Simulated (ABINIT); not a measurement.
Related calculations, starting from BP (P6_3mc).

```
B P
1.0
     3.18832    0.00000    0.00000
    -1.59416    2.76116    0.00000
     0.00000    0.00000    5.29007
B P
2 2
Cartesian
  1.5942 0.9204 2.6472
  0.0000 1.8408 0.0022
  1.5942 0.9204 4.6267
  0.0000 1.8408 1.9816
```

The cell and positions are those that the Materials Project relaxed with its own functionals (PBE, PBE+U or r2SCAN), kept fixed. This is not the form that BP usually takes at ambient conditions.

G0W0 on LDA (6×6×4 mesh, Godby-Needs plasmon pole), bands and screening cutoff raised together. Program: ABINIT 10.8.3.

```
                             run  1000 / bands  G0W0 gap (eV)
401 bands, screening to 300.4 eV         2.494          1.868
263 bands, screening to 225.3 eV         3.802          1.845
113 bands, screening to 125.2 eV          8.85          1.722
```

Question: Fit the values against 1000 / bands by a straight line and predict the withheld run, 175 bands, screening to 170.3 eV (1000 / bands = 5.714). How good is the prediction?

Least squares: the means are x = 5.049 and y = 1.812 eV; Σ(x − x̄)(y − ȳ) = -0.5263 and Σ(x − x̄)² = 22.53, so the slope is -0.02336.

G0W0: 1.930 −0.0234 x eV, with an r.m.s. residual of 0.003 eV. It predicts 1.796 eV; the run gave 1.804 eV, a miss of +0.008 eV, 5 % of the range of the series. The prediction is good.

The intercept estimates the gap at the basis limit on this mesh.

Limits: not at the basis limit; coarse k mesh.

Measured cost of this study's runs, whether or not they are used above (ABINIT, LDA, BP, 4 atoms, k-mesh 6×6×4, cutoff 34 Ha), all on 8 MPI ranks of Arm Neoverse V1, shared host:

| run | bands | screening cutoff | frequencies | wall time |
| --- | --- | --- | --- | --- |
| SCF | – | – | – | 4.6 s |
| states at fixed density | 861 | – | – | 68 s |
| screening | 113 | 4.6 Ha | plasmon pole | 47 s |
| G0W0 self-energy | 113 | 4.6 Ha | plasmon pole | 13 s |
| screening | 175 | 6.3 Ha | plasmon pole | 95 s |
| G0W0 self-energy | 175 | 6.3 Ha | plasmon pole | 48 s |
| screening | 263 | 8.3 Ha | plasmon pole | 4.7 min |
| G0W0 self-energy | 263 | 8.3 Ha | plasmon pole | 2.4 min |
| screening | 401 | 11 Ha | plasmon pole | 14 min |
| G0W0 self-energy | 401 | 11 Ha | plasmon pole | 8.3 min |

Each time is that of one step. Some steps read the files of earlier runs, which need not all be listed here.

[Paths, hosts, dates, memory and timing lines, banners, echoed tables and standing remarks are left out of the program output.]

[Logs are printed without paths, hosts, clocks, repeated set-up lines and the standing remarks that a program may print on its own settings, such as how far it seeks lower states.]

[Runs of the session that timed out or met a known fault of the program may be left out.]

[Hosts, paths, dates, database ids (printed as entryN), source tags and the programs' standing remarks are cut or masked in the printed files.]

[G0W0 gaps are taken among the corrected bands and points alone; a level outside them can change the order at an edge.]

[Where the unnamed code stands beside ABINIT at settings called matched, ABINIT's density can come from a denser mesh and the files from another edition; pairs whose starting gaps differed by over 0.03 eV were left out, so agreement reads better than it is.]
